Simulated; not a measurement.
# BeH2 (Ibam):V_H (site 1), thermodynamic levels from a 72-atom cell

Charge states of V_H (site 1) in BeH2 (Ibam), set against the band edges. Model: a cell of 72 host atoms with 1 H taken out.

Main program and level: unnamed code; place-levels on PBEsol runs: charge-transition levels and formation energies with image-charge correction and potential alignment at the atomic sites.

## Step 1: Set-up

The cell holds 71 atoms: 24 Be and 47 H. Cell: a = 11.555 Å, b = 8.530 Å, c = 9.625 Å, α = 78.8°, β = 46.4°, γ = 54.8°. It derives from BeH2 (space group Ibam). Nearest the centre at fractional (0.751, 0.403, 0.338): Be12 at 1.43 Å, Be4 at 1.44 Å, H32 at 2.13 Å, H39 at 2.32 Å, H52 at 2.33 Å, H48 at 2.38 Å, H68 at 2.41 Å, H60 at 2.48 Å.

Screening for the image-charge correction: ε∞ = (3.63, 3.74, 3.59), ε0 = (4.37, 5.16, 5.26), from a response run on this crystal (DFPT, PBEsol) at that run's own cell.

The cell's shortest repeat is 8.0 Å.

## Step 2: What was run first

A transition level is the Fermi level at which two charge states cost the same, so each charge needs its own total energy, at its own relaxed structure.

Each atom starts 0.05 Å or so off its site in a random direction. Forces are taken at one point at (¼, ¼, ¼). The cell holds 1 electron more than the neutral one, with a uniform background that keeps it neutral on the whole.

The sampling was tested on the host first: at the k-points planned (1x1x1 shifted 0.25 0.25 0.25) its energy lies 0.000 eV an atom from the dense-mesh value, under the bound of 0.02 eV set for this test; that bounds the host's error, not the defect's.

One state's input; the others differ in charge, spin, start and seed, and in occupations where the table says so.

qm1.relax/input.yaml reads:

```yaml
crystal:
  lattice:
    - [0.0, 8.75735955, 7.53777216]
    - [3.99332615, 0.0, 7.53777216]
    - [3.99332615, 8.75735955, 0.0]
  atoms:
    - { symbol: Be, position: [0.125, 0.625, 0.375] }
    - { symbol: Be, position: [0.375, 0.875, 0.625] }
    - { symbol: Be, position: [0.625, 0.125, 0.875] }
[... 1 atom line left out ...]
    - { symbol: Be, position: [0.125, 0.625, 0.875] }
[... 2 atom lines left out ...]
    - { symbol: Be, position: [0.875, 0.375, 0.625] }
[... 4 atom lines left out ...]
    - { symbol: Be, position: [0.14340939, 0.35659061, 0.02468412] }
    - { symbol: Be, position: [0.39340939, 0.60659061, 0.27468412] }
[... 5 atom lines left out ...]
    - { symbol: Be, position: [0.85659061, 0.64340939, 0.97531588] }
[... 3 atom lines left out ...]
    - { symbol: Be, position: [0.97531588, 0.52468412, 0.35659061] }
[... 8 atom lines left out ...]
    - { symbol: H, position: [0.24854513, 0.59745951, 0.66190418] }
[... 2 atom lines left out ...]
    - { symbol: H, position: [0.99854513, 0.34745951, 0.41190418] }
    - { symbol: H, position: [0.09745951, 0.74854513, 0.99209117] }
[... 2 atom lines left out ...]
    - { symbol: H, position: [0.84745951, 0.49854513, 0.74209117] }
[... 4 atom lines left out ...]
    - { symbol: H, position: [0.21069034, 0.28930966, 0.46958051] }
[... 1 atom line left out ...]
    - { symbol: H, position: [0.71069034, 0.78930966, 0.96958051] }
[... 1 atom line left out ...]
    - { symbol: H, position: [0.03041949, 0.46958051, 0.78930966] }
[... 3 atom lines left out ...]
    - { symbol: H, position: [0.03930966, 0.96069034, 0.78041949] }
[... 2 atom lines left out ...]
    - { symbol: H, position: [0.78930966, 0.71069034, 0.53041949] }
[... 2 atom lines left out ...]
    - { symbol: H, position: [0.65254049, 0.00145487, 0.75790883] }
[... 1 atom line left out ...]
    - { symbol: H, position: [0.00145487, 0.65254049, 0.58809582] }
[... 7 atom lines left out ...]
    - { symbol: H, position: [0.08809582, 0.25790883, 0.00145487] }
[... 1 atom line left out ...]
    - { symbol: H, position: [0.58809582, 0.75790883, 0.50145487] }
    - { symbol: H, position: [0.83809582, 0.00790883, 0.75145487] }
  supercell: [1, 1, 1]
  defects: [{ vacancy: 63 }]
total_charge: -1
basis:
  ecutwfc: 420
  xc_grid: 2
hamiltonian:
  xc: pbesol
kpoints:
  mp_grid: { grid: [1, 1, 1], shift: [0.25, 0.25, 0.25] }
scf:
  occupations: { method: fixed }
  max_iter: 100
output:
  forces: true
  charged_corrections: { epsilon: [3.63, 3.74, 3.59], static_epsilon: [4.37, 5.16, 5.26] }
relax:
  f_tol: 0.02
  max_steps: 80
  random_displacement: { amplitude: 0.05, seed: 8479 }
checkpoint:
  write: "../qm1.relax.run"
  compress: false
  write_wavefunctions: true
  write_every: 100000
```

Run with:

```sh
dft run input.yaml --threads 4 --pin off --max-ram 7536MiB --backend cpu --events-out ev --progress --plain --runs-dir out
```

The relaxed structure is kept and the sampling changed to a 2×2×2 shifted mesh.

The run of this state that the levels use, under PBEsol:

qm1.point/input.yaml reads:

```yaml
crystal:
  checkpoint: "../qm1.relax.run"
  host: checkpoint
total_charge: -1
basis:
  ecutwfc: 420
  xc_grid: 2
hamiltonian:
  xc: pbesol
kpoints:
  mp_grid: { grid: [2, 2, 2], shift: [0.5, 0.5, 0.5] }
scf:
  occupations: { method: fermi_dirac, width: 0.01 }
  max_iter: 100
output:
  forces: true
  eigenvalues: true
  charged_corrections:
    epsilon: [3.63, 3.74, 3.59]
    static_epsilon: [4.37, 5.16, 5.26]
    defect_position: [0.751455, 0.40254, 0.338096]
  eigenstates: { localisation: true }
  populations: true
  band_densities: [{ bands: [v1, v1] }, { bands: [c1, c1] }]
  write_density: true
  write_potential: true
  volumetric_format: npy
  elf: true
checkpoint:
  read: "../qm1.relax.run"
  write: "../qm1.point.run"
  compress: false
  write_wavefunctions: false
  write_every: 100000
```

Relaxations under PBEsol at one point at (¼, ¼, ¼); times on 4 threads of Intel Xeon 6975P-C (Granite Rapids), shared host:

```tsv
charge	moment (μB)	occupations	outcome	steps	largest displacement against the far atoms (Å)	time
−1	0	fixed	converged	8	0.46	16 s
0	1	fixed	converged	5	0.23	21 s
+1	0	fixed	converged	10	0.92	20 s
```

Single points under PBEsol at a 2×2×2 shifted mesh; times on 4 threads of Intel Xeon 6975P-C (Granite Rapids), shared host:

```tsv
charge	moment (μB)	occupations	outcome	time
−1	0	fermi-dirac	converged	11 s
0	1	fermi-dirac	converged	25 s
+1	0	fermi-dirac	converged	10 s
```

Distances (Å) from the ideal centre to the nearest atoms after relaxation with PBEsol:

```tsv
charge	moment (μB)	1.	2.	3.	4.	5.	6.
−1	0	Be 1.27	Be 1.42	H 2.02	H 2.05	H 2.43	H 2.44
0	1	Be 1.43	Be 1.49	H 2.09	H 2.16	H 2.34	H 2.37
+1	0	H 2.17	Be 2.28	H 2.30	Be 2.32	H 2.32	H 2.37
```

## Step 3: Placing the levels, PBEsol

A charged cell interacts with its images and the background, and its potential has another zero than the host's. place-levels removes the first by a point-charge model, screened by the static dielectric constant since the ions have relaxed around the charge, and the second by comparing potentials at atoms far from the defect.

The host is a run of the defect-free crystal in the same cutoffs, grids and k-points, so that basis and sampling errors cancel in part in the differences. Its band edges come from a run of the primitive cell that searches the zone for them. Chemical potentials are energies per atom of H (H2 molecule), run with the same functional and cutoff.

levels.point.yaml reads:

```yaml
host:
  run: host.point.run
  levels_from: { run: edges.point.run }
states: [qm1.point.run, q0_M1.point.run, qp1.point.run]
geometry_from:
  qm1.point.run: qm1.relax.run
  q0_M1.point.run: q0_M1.relax.run
  qp1.point.run: qp1.relax.run
  host.point.run: host.relax.run
chemical_potentials:
  H:
    energy: -15.609288
    dataset: "<sha256 of the dataset>"
epsilon: [3.63, 3.74, 3.59]
static_epsilon: [4.37, 5.16, 5.26]
vertical:
  - { from: qm1.point.run, to: qm1.point_neutral.run }
  - { from: qp1.point.run, to: qp1.point_neutral.run }
```

Run with:

```sh
dft place-levels levels.point.yaml -- --threads 4 --pin off --max-ram 7536MiB
```

Numbers of over 12 decimals in the logs are rounded to 6 here.

What it wrote:

```text
[... repeated set-up lines and file paths are left out, and long positions are rounded to six places ...]
(+1/0) 3.220 eV above the valence edge, 1.608 eV under the conduction edge
(0/-1) 3.620 eV above the valence edge, 1.207 eV under the conduction edge
formation energy of charge +1: -1.416 eV with the Fermi level at the valence edge
formation energy of charge 0: +1.803 eV with the Fermi level at the valence edge
formation energy of charge -1: +5.423 eV with the Fermi level at the valence edge
vertical -1 to 0: no energy, since no alignment is typed
  the change from vertical[0].from (qm1.point.run) to vertical[0].to (qm1.point_neutral.run): by its potential at epsilon [3.63, 3.74, 3.59] it stands at 0.795 0.333 0.249, with an rms radius of about 1.4 Å (0.7 0.7 1.0 Å across the planes of the cell's [...]
vertical +1 to 0: no energy, since no alignment is typed
  the change from vertical[1].from (qp1.point.run) to vertical[1].to (qp1.point_neutral.run): by its potential at epsilon [3.63, 3.74, 3.59] it stands at 0.848 0.273 0.370, with an rms radius of about 2.8 Å (1.4 1.9 1.4 Å across the planes of the cell's [...]
  edges by pbesol of host.levels_from (edges.point.run), its mesh sampled to repeats of 31.95 Å (the valence edge +0.207 eV and the conduction edge -0.520 eV from those of the host's own run), gap 4.827 eV; the host is sampled to repeats of 17.06 Å
  the defect's cells are sampled to repeats of 17.06 Å, like sampling
  charge +1: -2907.0343 eV with its correction of +0.234 eV, at epsilon [4.37, 5.16, 5.26], aligned at sites: -0.2852 eV, mean over 9 atomic sites at or beyond 3.99 Å from the defect at [0.7515, 0.4025, 0.3381], with +0.000000 for the charge's moments and [...]
  charge 0: +0.000 eV for its dipole among its images, +0.004 omitted
  charge -1: -2902.0443 eV with its correction of +0.476 eV, at epsilon [4.37, 5.16, 5.26], aligned at sites: +0.0433 eV, mean over 9 atomic sites at or beyond 3.99 Å from the defect at [0.7515, 0.4025, 0.3381], with +0.000000 for the charge's moments and [...]
  of states[2] (qp1.point.run): it parts from the run at its places by a charge that spreads by about 1.9 Å along one vector (1.1 Å or more is wide), by its potential at epsilon [3.63, 3.74, 3.59], taken for that of held ions (one typed too small widens it), [...]
  of states[1] (q0_M1.point.run): its displacements don't fall off away from the defect: farther atoms stand 0.017 Å off the host's places. [...]
  of states[0] (qm1.point.run): its alignment with the host at atomic sites is doubtful: the mean over the far sites moves by -0.1177 eV from their farther parts to their nearer, more than 0.05 eV. [...]
  of vertical[0].from (qm1.point.run): its displacements don't fall off away from the defect: farther atoms stand 0.037 Å off the host's places. [...]
  of vertical[0].to (qm1.point_neutral.run): its displacements don't fall off away from the defect: farther atoms stand 0.037 Å off the host's places. [...]
  of vertical[1].from (qp1.point.run): its displacements don't fall off away from the defect: farther atoms stand 0.048 Å off the host's places. [...]
  of vertical[1].to (qp1.point_neutral.run): its displacements don't fall off away from the defect: farther atoms stand 0.048 Å off the host's places. [...]
```

Wall time 0.32 s (4 threads of Intel Xeon 6975P-C (Granite Rapids), shared host).

Under PBEsol the gap is 4.83 eV, (+1/0) 3.22, (0/−1) 3.62 eV.

Levels between the charges placed, in eV above the valence top:

```tsv
	gap (eV)	(+1/0)	(0/−1)
PBEsol	4.83	3.22	3.62
```

Corrections by state:

```tsv
charge	moment (μB)	image terms and alignment (eV)	band filling (eV)	ε used	over the lowest of its charge, as the program ranks them, band filling apart (eV)
+1	0.0	0.234	-	principal values (4.37, 5.16, 5.26)	0.000
0	1.0	0.000	-	-	0.000
−1	0.0	0.476	-	principal values (4.37, 5.16, 5.26)	0.000
```

The charged structures listed were also run neutral, and place-levels reads from each pair, by the potential or the spins, how wide the charge is by which they differ; that can be the carrier of either run.

```tsv
charge	rms radius (Å)	spread where it is widest against the cell (Å)	wide from (Å)	reading
+1	2.8	1.92	1.13	wide
−1	1.4	0.96	1.13	narrow
```

The neutral runs of these pairs need not share the spin of the lowest neutral state, and very wide values only mean spread over the cell.

From the program's caveats on the states, each cut to its opening words:

- charge +1: it parts from the run at its places by a charge that spreads by about 1.9 Å along one vector (1.1 Å or more is wide), by its potential at epsilon [3.63, 3.74, [...]
- charge +1: its alignment with the host at atomic sites is doubtful: the mean over the far sites moves by +0.3126 eV from their farther parts to their nearer, more than [...]
- charge +1: its alignment with the host at atomic sites is doubtful: the bonds of the host's hydrogens, which are not read, differ in the charged cell from the host's by [...]
- charge +1: the far atoms show a dipole or second moment of the defect's charge, for which the correction takes or leaves out 0.627 eV: further moments aren't read, and [...]
- charge +1: its sublattices stand up to 0.0783 Å off the host's, which by the two runs' forces adds about -0.01 eV to its energy against the host's, and moves the band [...]
- charge +1: its displacements don't fall off away from the defect: farther atoms stand 0.048 Å off the host's places
- charge 0 (1 μB): its displacements don't fall off away from the defect: farther atoms stand 0.017 Å off the host's places
- charge −1: its alignment with the host at atomic sites is doubtful: the mean over the far sites moves by -0.1177 eV from their farther parts to their nearer, more than [...]
- charge −1: the far atoms show a dipole or second moment of the defect's charge, for which the correction takes or leaves out 0.536 eV: further moments aren't read, and [...]
- charge −1: its displacements don't fall off away from the defect: farther atoms stand 0.037 Å off the host's places

The host's formation energy from the elements is -0.062 eV per atom; it sets how far the chemical potentials can move.

Limit set by the element alone; other compounds of these elements are not counted. Chemical potentials from the elements' reference states: Be 0.00 eV, H -0.09 eV. Formation energy by charge state (Be-rich; gap 4.83 eV):

```tsv
charge	at valence top (eV)	at conduction bottom (eV)	correction included (eV)
+1	-1.51	3.32	0.23
0	1.71	1.71	0.00
−1	5.33	0.50	0.48
```

(Fermi level (eV), lowest formation energy (eV)): (0.00, -1.51), (0.44, -1.07), (0.88, -0.63), (1.32, -0.19), (1.75, 0.24), (2.19, 0.68), (2.63, 1.13), (3.07, 1.56), (3.51, 1.71), (3.95, 1.38), (4.39, 0.94), (4.83, 0.50)

Limit set by the element alone; other compounds of these elements are not counted. Chemical potentials from the elements' reference states: H 0.00 eV, Be -0.19 eV. Formation energies (H-rich), with the Fermi level at the valence top and at the conduction bottom (gap 4.83 eV):

```tsv
charge	at valence top (eV)	at conduction bottom (eV)	correction included (eV)
+1	-1.42	3.41	0.23
0	1.80	1.80	0.00
−1	5.42	0.60	0.48
```

(Fermi level (eV), lowest formation energy (eV)): (0.00, -1.42), (0.44, -0.98), (0.88, -0.54), (1.32, -0.10), (1.75, 0.34), (2.19, 0.78), (2.63, 1.22), (3.07, 1.66), (3.51, 1.80), (3.95, 1.47), (4.39, 1.03), (4.83, 0.60)

## Step 4: Effect of the sampling

The relaxations' own energies give the levels at their sampling, for comparison.

levels.relax_mesh.yaml reads:

```yaml
host:
  run: host.relax.run
  levels_from: { run: edges.relax.run }
states: [qm1.relax.run, q0_M1.relax.run, qp1.relax.run]
chemical_potentials:
  H:
    energy: -15.609288
    dataset: "<sha256 of the dataset>"
```

Run with:

```sh
dft place-levels levels.relax_mesh.yaml -- --threads 4 --pin off --max-ram 7536MiB
```

What it wrote:

```text
(+1/0) 3.202 eV above the valence edge, 1.625 eV under the conduction edge
(0/-1) 3.559 eV above the valence edge, 1.269 eV under the conduction edge
formation energy of charge +1: -1.408 eV with the Fermi level at the valence edge
formation energy of charge 0: +1.794 eV with the Fermi level at the valence edge
formation energy of charge -1: +5.353 eV with the Fermi level at the valence edge
  edges by pbesol of host.levels_from (edges.relax.run), its mesh sampled to repeats of 31.95 Å (the valence edge +0.218 eV and the conduction edge -0.630 eV from those of the host's own run), gap 4.827 eV; the host is sampled to repeats of 8.53 Å
[... the lines on each state left out ...]
```

Wall time 0.12 s (4 threads).

Levels between neighbouring charges, in eV above the valence top:

```tsv
	gap (eV)	(+1/0)	(0/−1)
one point at (¼, ¼, ¼)	4.83	3.20	3.56
a 2×2×2 shifted mesh	4.83	3.22	3.62
```

Going from one point at (¼, ¼, ¼) to a 2×2×2 shifted mesh moves the levels that carry no band-filling term by up to 0.06 eV and formation energies against the elements by up to 0.07 eV.

## Step 5: place-levels, r2SCAN

r2SCAN on the same structure is run to see how far the result rests on the functional, though not on the errors that semilocal functionals share; the sampling changes too, to one point at (¼, ¼, ¼), so differences hold both changes.

qm1.r2scan/input.yaml, as its differences from qm1.point/input.yaml of step 2:

```diff
@@ -5,8 +5,8 @@
 basis:
-  ecutwfc: 420
+  ecutwfc: 500
   xc_grid: 2
 hamiltonian:
-  xc: pbesol
+  xc: r2scan
 kpoints:
-  mp_grid: { grid: [2, 2, 2], shift: [0.5, 0.5, 0.5] }
+  mp_grid: { grid: [1, 1, 1], shift: [0.25, 0.25, 0.25] }
 scf:
@@ -27,6 +27,4 @@
   volumetric_format: npy
-  elf: true
 checkpoint:
-  read: "../qm1.relax.run"
-  write: "../qm1.point.run"
+  write: "../qm1.r2scan.run"
   compress: false
```

Wall time 7.4 s (4 threads); peak memory 1.1 GiB; 27 s of CPU time.

levels.r2scan.yaml reads:

```yaml
host:
  run: host.r2scan.run
  levels_from: { run: edges.r2scan.run }
states: [qm1.r2scan.run, q0_M1.r2scan.run, qp1.r2scan.run]
geometry_from:
  qm1.r2scan.run: qm1.relax.run
  q0_M1.r2scan.run: q0_M1.relax.run
  qp1.r2scan.run: qp1.relax.run
  host.r2scan.run: host.relax.run
chemical_potentials:
  H:
    energy: -15.945667
    dataset: "<sha256 of the dataset>"
```

Run with:

```sh
dft place-levels levels.r2scan.yaml -- --threads 4 --pin off --max-ram 7536MiB
```

What it wrote:

```text
(+1/0) 3.457 eV above the valence edge, 2.119 eV under the conduction edge
(0/-1) 4.199 eV above the valence edge, 1.377 eV under the conduction edge
formation energy of charge +1: -1.708 eV with the Fermi level at the valence edge
formation energy of charge 0: +1.749 eV with the Fermi level at the valence edge
formation energy of charge -1: +5.948 eV with the Fermi level at the valence edge
  edges by r2scan of host.levels_from (edges.r2scan.run), its mesh sampled to repeats of 31.95 Å (the valence edge +0.213 eV and the conduction edge -0.645 eV from those of the host's own run), gap 5.576 eV; the host is sampled to repeats of 8.53 Å
[... the lines on each state left out ...]
```

Wall time 0.27 s (4 threads).

Under r2SCAN the gap is 5.58 eV, (+1/0) 3.46, (0/−1) 4.20 eV.

## Step 6: Side by side

Levels between neighbouring charges, in eV above each run's own valence top:

```tsv
	gap (eV)	(+1/0)	(0/−1)	CPU time a state at this stage (restarts are quicker than cold starts)
PBEsol, 2×2×2 shifted mesh	4.83	3.22	3.62	56 s
r2SCAN on PBEsol structures, (¼, ¼, ¼)	5.58	3.46	4.20	54 s
```

## Step 7: Outcome

```
gap of the host                                                          : 4.83 eV (PBEsol)
level (plus 1/0)                                                         : 3.22 eV above the valence top
level (0/minus 1)                                                        : 3.62 eV above the valence top
lowest of the charges placed, just above the valence top (0.02 eV)       : +1
lowest of the charges placed, just below the conduction bottom (0.02 eV) : −1
lowest formation energy at mid-gap of the charges run, Be-rich           : 0.90 eV
lowest formation energy at mid-gap of the charges run, H-rich            : 1.00 eV
```

In words: Of the charges placed (−1, 0 and +1), the lowest changes at 3.22 eV (+1/0) and 3.62 eV (0/−1) above the valence top, in a gap of 4.83 eV. Charges above +1 and below −1 were not placed, so these runs say nothing of levels that involve them. States placed: +1 at 0 μB; 0 at 1 μB; −1 at 0 μB. Other spin states or structures, where not listed, weren't placed. Going from one point at (¼, ¼, ¼) to a 2×2×2 shifted mesh moves the levels that carry no band-filling term by up to 0.06 eV and formation energies against the elements by up to 0.07 eV. The program doubts the alignment of potentials for at least one state, a sign that the cell is small. Limits: the images are only 8.0 Å apart; PBEsol makes the gap too small and tends to spread out bound carriers; force components of up to 0.17 eV/Å remain in a run at the final settings.

[Logs are printed without paths, hosts, clocks, repeated set-up lines and the standing remarks that a program may print on its own settings, such as how far it seeks lower states.]

[Hosts, paths, dates, database ids (printed as entryN), source tags and the programs' standing remarks are cut or masked in the printed files.]

[Where a table of states has a column of steps, it counts the stored structures, which are thinned; the runs took as many ionic steps or more.]

[A defect's name tells the site on which it was built; relaxed atoms can leave that site.]

[For some hosts the program warned that the k-mesh of the response run may be too coarse for force constants and the static dielectric constant; such warnings are not shown here.]
